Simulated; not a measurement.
# N_C (−1) in a 108-atom cell of SiC (P6_3mc), part 2 of 2

How does the lattice of SiC (P6_3mc) respond to N_C at charge −1, and which states lie at the filling edge? The model is a cell of 108 host atoms with 1 C taken out and 1 N put in.

Plane-wave PAW DFT, r2SCAN; relaxation and single points of a defect supercell at fixed charge in a uniform background.

So far: Starting point; Relaxing the atoms, r2SCAN.

## (3) Single point

Level of this step: plane-wave PAW DFT, r2SCAN; single point of a charged defect supercell on the structure relaxed with r2SCAN; PAW set soft_1.

Defect states can disperse in a cell of this size, so the energy is taken again at a 2×2×2 shifted mesh, on the relaxed structure. This run also reports how far each state near the gap is spread, and the spin density at the nuclei.

The sampling is now a 2×2×2 shifted mesh.

qm1_M2.point/input.yaml

```yaml
crystal:
  checkpoint: "../qm1_M2.relax.run"
  host: checkpoint
total_charge: -1
basis:
  ecutwfc: 500
  xc_grid: 2
hamiltonian:
  xc: r2scan
  pseudopotentials: { kind: paw, paw: { folder: soft_1 } }
kpoints:
  mp_grid: { grid: [2, 2, 2], shift: [0.5, 0.5, 0.5] }
magnetization:
  spin_polarized: true
  initial_magnetization: 2
  spin_locking: { lock_magnetization: hard }
scf:
  occupations: { method: fermi_dirac, width: 0.01 }
  max_iter: 60
output:
  forces: true
  eigenvalues: true
  charged_corrections:
    epsilon: [7.09, 7.09, 7.35]
    static_epsilon: [10.43, 10.43, 10.95]
    defect_position: [0.555556, 0.444444, 0.541528]
  eigenstates: { localisation: true }
  populations: true
  efg: {}
checkpoint:
  read: "../qm1_M2.relax.run"
  write: "../qm1_M2.point.run"
  compress: false
  write_wavefunctions: false
  write_every: 100000
```

Launch:

```bash
> dft run input.yaml --threads 4 --pin off --max-ram 15073MiB --backend cpu --events-out ev --progress --plain --runs-dir out
```

Numbers of over 12 decimals in the logs are rounded to 6 here.

Log:

```text
[...]
crystal.checkpoint: the structure is that of <dir>, a `relax` run, at its step 5: its result, under r2scan at a charge of -1 e; 108 atoms read, 0 with a starting moment; crystal.structure_sha256 for this input is
[...]
Crystal: 108 atoms, lattice volume = 1116.095 Å³
Basis set: ecut = 500 eV, 28399 PW (Γ), exchange–correlation on 144×144×240 points (8 copies of the dense FFT grid, shifted against one another)
Bands: 326, of which v1, the nominal top of the filled ones, is band 217 counted from 1 (216 counted from 0)
Symmetry: 1 space group operations
[...]
k-points: 4 of 8 (time reversal used)
[...]
Stability of the state it starts from, as read at its close in the collinear treatment: not read, because the mixer in use, unlike msr1, does not test its closes by its own steps (another_mixer); its run was given moments
Starting moments: Σ|m| = 2 μB on 108 of 108 sites; this step starts from the density that it was given
[...]
SCF iter  11: F=-48252.758495 eV  HF=-48252.758495 eV  |F-HF|=2.42e-9  |Δ(HF+E_count)|=  7.28e-10  Δρ=6.06e-7 (↑6.06e-7 ↓5.81e-7)  dr2=1.23e-8  dr2_τ=5.15e-11  dr2_m=2.51e-10  M=2.000 μB ∫|m|=2.068 μB  ethr=8.32e-12  ⟨swp⟩=3.0  Hψ=5874  notcnv=0
SCF 1 converged in 11 iterations: F = -48252.758495 eV  dr2 = 1.23e-8
[...]
this state was not tested for a lower state beside it, because the mixer in use, unlike msr1, does not test its closes by its own steps (another_mixer; see scf.mixing.algorithm and scf.lower_state_search)
SCF converged after 11 iterations
Magnetization: 2.0000 μB (218.0000 up, 216.0000 down)
Absolute magnetization: 2.0745 μB (∫|ρ↑−ρ↓|, with the PAW one-centre terms)
[...]
Per-site moments (μB) at R_I (Å): [(0.00291945, 0.775710), (0.00340477, 0.774622), (0.0070721, 0.774800), [... 105 left out ...]
Free energy (F): -48252.758495 eV
[...]
Internal energy: -48252.758495 eV  (E = F + TS)
E sigma→0 (E₀):  -48252.758495 eV
Entropy (-TS):   -0.000000 eV (-0.000 meV/atom)
Fermi energy:    12.067551 (↑ 12.285529, ↓ 10.675385) eV
[...]
--- Forces (eV/Å), atoms counted from 1 ---
  atom   1  Si     0.04235656    -0.01845952     0.08074396
  atom   2  Si    -0.05983235     0.03307950     0.01617528
  [... 42 atoms left out ...]
  atom  45  C     -0.01473174     0.04619165    -0.07225758
  [... 1 atom left out ...]
  atom  47  C     -0.02030767     0.07713815     0.04409685
  [... 3 atoms left out ...]
  atom  51  Si    -0.07372671     0.04567714     0.03658646
  [... 1 atom left out ...]
  atom  53  Si     0.07876181    -0.18448784     0.06302347
  [... 3 atoms left out ...]
  atom  57  C     -0.06662676     0.01473551    -0.04130330
  [... 1 atom left out ...]
  atom  59  N      0.01425260     0.02561938     0.01956094
  [... 29 atoms left out ...]
  atom  89  Si     0.00785955    -0.02687198    -0.10720669
  [... 2 atoms left out ...]
  atom  92  C      0.14391581    -0.07866054     0.00051207
  [... 2 atoms left out ...]
  atom  95  C     -0.06466139     0.00202329     0.03805140
  [... 5 atoms left out ...]
  atom 101  Si     0.18488031     0.01570407     0.07198164
  [... 7 atoms left out ...]
  max |Σ_I F_I| component: 8.35e-2 eV/Å
--- PAW observables at the nuclei: V_zz in 10²¹ V/m², potentials from the cell's mean, atoms counted from 1 ---
  [... 88 lines on atoms farther from the defect left out ...]
  atom  45  C  V_zz =    +0.298939   η = 0.2545   by run symmetry: allowed
            electrostatic potential = -418.453520 V   contact ρ = 865.591080 e/Å³   contact ρ_s (e/Å³): all electrons +0.147478, valence +0.134356
  [... 2 lines on atoms farther from the defect left out ...]
  atom  47  C  V_zz =    +0.337385   η = 0.1047   by run symmetry: allowed
[...]
atom  51  Si V_zz =    +5.383596   η = 0.0116   by run symmetry: allowed
[...]
atom  53  Si V_zz =    +5.353894   η = 0.0333   by run symmetry: allowed
[...]
atom  57  C  V_zz =    +0.229835   η = 0.5197   by run symmetry: allowed
[...]
atom  59  N  V_zz =    +0.156345   η = 0.9965   by run symmetry: allowed
[...]
atom  89  Si V_zz =    +5.165841   η = 0.0303   by run symmetry: allowed
[...]
atom  92  C  V_zz =    +0.391023   η = 0.1306   by run symmetry: allowed
[...]
atom  95  C  V_zz =    +0.337056   η = 0.1434   by run symmetry: allowed
[...]
atom 101  Si V_zz =    +5.384105   η = 0.0325   by run symmetry: allowed
[...]
F Makov-Payne    = n/a  (the rows are of the electrons' constant alone; dft place-levels tells what screens the charge)
[...]
--- Band table (eV; the first three rows and the last of 8) ---
[...]
[... further k-points left out ...]
--- Löwdin populations: 108 sites ---
  site symbol       q [e]    m [muB]
     0     Si      2.9432     0.0134
     1     Si      2.9436     0.0145
  [... 42 atoms left out ...]
    44      C      4.9782     0.0049
  [... 1 atom left out ...]
    46      C      4.9804     0.0103
  [... 3 atoms left out ...]
    50     Si      2.9218     0.0637
  [... 1 atom left out ...]
    52     Si      2.9160     0.0513
  [... 3 atoms left out ...]
    56      C      4.9756     0.0031
  [... 1 atom left out ...]
    58      N      5.8330     0.0353
  [... 29 atoms left out ...]
    88     Si      2.9144     0.0491
  [... 2 atoms left out ...]
    91      C      4.9871     0.0016
  [... 2 atoms left out ...]
    94      C      4.9805     0.0103
  [... 5 atoms left out ...]
   100     Si      2.9164     0.0514
  [... 7 atoms left out ...]
  spilling = 0.010780 (of n_electrons = 434.000000)
```

Wall time 9.8 min (4 threads of Arm Neoverse V1, shared host); peak memory 9.2 GiB; 38 min of CPU time.

In the SCF lines HF is the Harris–Foulkes energy and dr2 the Hartree energy of the density residual, in eV; the loop may stop once dr2 is under the threshold and the program's other checks hold. Hψ counts applications of the Hamiltonian.

Under r2SCAN at a 2×2×2 shifted mesh the largest force component on this structure is 0.18 eV/Å, so it isn't at rest in these settings.

From eigenstates.tsv, first k-point; energies on the run's zero. The participation number counts the atoms that a state is spread over, of 108; bands count from 0.

```tsv
spin	band	energy (eV)	occupation	participation	largest share on	share
down	210	8.663	1.00	67.2	C60	0.03
down	211	8.760	1.00	70.2	C68	0.03
down	212	8.873	1.00	76.9	C7	0.03
down	213	8.913	1.00	72.8	C24	0.03
down	214	8.998	1.00	73.7	C91	0.02
down	215	9.133	1.00	76.0	C36	0.02
down	216	12.129	0.00	76.1	Si51	0.03
down	217	12.244	0.00	97.5	Si15	0.02
down	218	12.518	0.00	86.5	Si64	0.02
down	219	12.559	0.00	92.4	Si52	0.02
down	220	12.806	0.00	101.8	Si51	0.02
up	212	8.858	1.00	76.7	C7	0.03
up	213	8.898	1.00	72.7	C24	0.03
up	214	8.982	1.00	73.3	C91	0.02
up	215	9.121	1.00	75.7	C36	0.02
up	216	11.998	1.00	69.1	Si51	0.04
up	217	12.135	1.00	91.6	Si15	0.02
up	218	12.431	0.00	82.8	Si16	0.02
up	219	12.467	0.00	85.4	Si52	0.02
up	220	12.717	0.00	99.2	Si51	0.02
up	221	13.216	0.00	96.8	Si51	0.02
up	222	13.351	0.00	97.5	Si53	0.02
```

Under r2SCAN at the first k-point of a 2×2×2 shifted mesh, the highest filled state is spin up, spread over 92 of 108 atoms, and the lowest empty one, 0.01 eV below it, is spin down, spread over 76 of 108 atoms.

Löwdin populations of the atoms near the centre, and their excess over far atoms of the same element, which can also hold differences between inequivalent host sites (the log counts sites from 0):

```tsv
atom	distance from the centre (Å)	electrons	excess
N59	0.01	5.833	-
Si89	1.90	2.914	-0.041
Si51	1.92	2.922	-0.034
Si53	1.92	2.916	-0.040
Si101	1.92	2.916	-0.039
C92	3.05	4.987	0.006
C57	3.06	4.976	-0.006
C47	3.06	4.980	-0.001
```

The atoms' spheres hold 0.40 of the 2 μB, none over 0.02 μB.

Isotropic hyperfine couplings from the contact spin densities (Fermi contact term with core polarisation, no dipolar part), the largest:

```tsv
atom	isotope	distance from the centre (Å)	contact spin density (e/Å³)	A (MHz)
N59	14N	0.01	1.03	24.7
Si50	29Si	3.16	0.318	-21.0
C71	13C	3.07	0.191	15.9
C47	13C	3.06	0.191	15.9
C23	13C	3.07	0.191	15.9
C95	13C	3.06	0.190	15.8
C105	13C	4.35	0.175	14.5
C9	13C	4.35	0.175	14.5
C33	13C	5.33	0.174	14.5
C81	13C	4.36	0.173	14.4
```

From the caveats of place-levels on the r2SCAN run of this state at a 2×2×2 shifted mesh, each cut to its opening words:

- charge −1 (2 μB): it parts from the run at its places by a charge that spreads by about 3.9 Å along one vector (1.4 Å or more is wide), by its potential at epsilon [7.09, 7.09, [...]
- charge −1 (2 μB): its alignment with the host at atomic sites is doubtful: the mean over the far sites moves by -0.1474 eV from their farther parts to their nearer, more than [...]
- charge −1 (2 μB): its sublattices stand up to 0.0195 Å off the host's, which by the two runs' forces adds about +0.03 eV to its energy against the host's, and moves the band [...]
- charge −1 (2 μB): its moments are held at its close (magnetization.spin_locking), by a field of 0.085 eV a Bohr magneton, and its energy and levels are of the state that this [...]
- charge −1 (2 μB): flagged: stability check not made

## (4) What came out

```json
{
 "charge": "−1",
 "total moment": "2.00 μB, locked in the input",
 "energy over the lowest state of this charge, uncorrected": "0.08 eV",
 "energy gained in the first finished relaxation of this state as set up": "3.77 eV, from the randomly displaced start",
 "largest displacement from the ideal sites": "0.05 Å",
 "neighbours of N59": "Si 1.91, Si 1.91, Si 1.92, Si 1.92, C 3.05, C 3.05, C 3.07, C 3.07, C 3.07, C 3.07, C 3.07, C 3.07, C 3.07, C 3.07 Å",
 "move of N59 off its site": "0.01 Å",
 "highest filled state at the first k-point": "spin up, spread over 92 of 108 atoms",
 "lowest empty state at the first k-point": "0.01 eV below it, spin down, spread over 76 of 108 atoms"
}
```

What this shows: At charge −1 the cell relaxes by 3.77 eV from its start (a figure that depends in part on that start) in its first finished relaxation; after the last one (r2SCAN) atoms stand up to 0.05 Å from the ideal sites; at the first k-point the highest filled state is spread over 92 of 108 atoms and the lowest empty one lies 0.01 eV below it. place-levels (r2SCAN) holds charge −1 at 0 μB (lowest) and 2 μB (0.06 eV over the lowest), and puts (0/−1) at 2.41 eV (with band filling) (no change of the lowest state) above the valence top, with a gap of 2.37 eV. Another run of this charge, with another spin or start, lies 0.08 eV lower under r2SCAN at a 2×2×2 shifted mesh, a margin that sampling or further relaxation can turn. The energy fell by 3.767 eV from the randomly displaced start; against the sites as typed, C92 ends farthest off, by 0.05 Å, once the mean shift is taken out. Under r2SCAN the spin or a carrier reads as spread out; as far as it is, those hyperfine couplings shrink as the cell grows and aren't those of a centre alone. What this leaves open: r2SCAN makes the gap too small and tends to spread out bound carriers; force components of up to 0.18 eV/Å remain in a run at the final settings.

[Logs are printed without paths, hosts, clocks, repeated set-up lines and the standing remarks that a program may print on its own settings, such as how far it seeks lower states.]

[Hosts, paths, dates, database ids (printed as entryN), source tags and the programs' standing remarks are cut or masked in the printed files.]

[A defect's name tells the site on which it was built; relaxed atoms can leave that site.]

[For some hosts the program warned that the k-mesh of the response run may be too coarse for force constants and the static dielectric constant; such warnings are not shown here.]
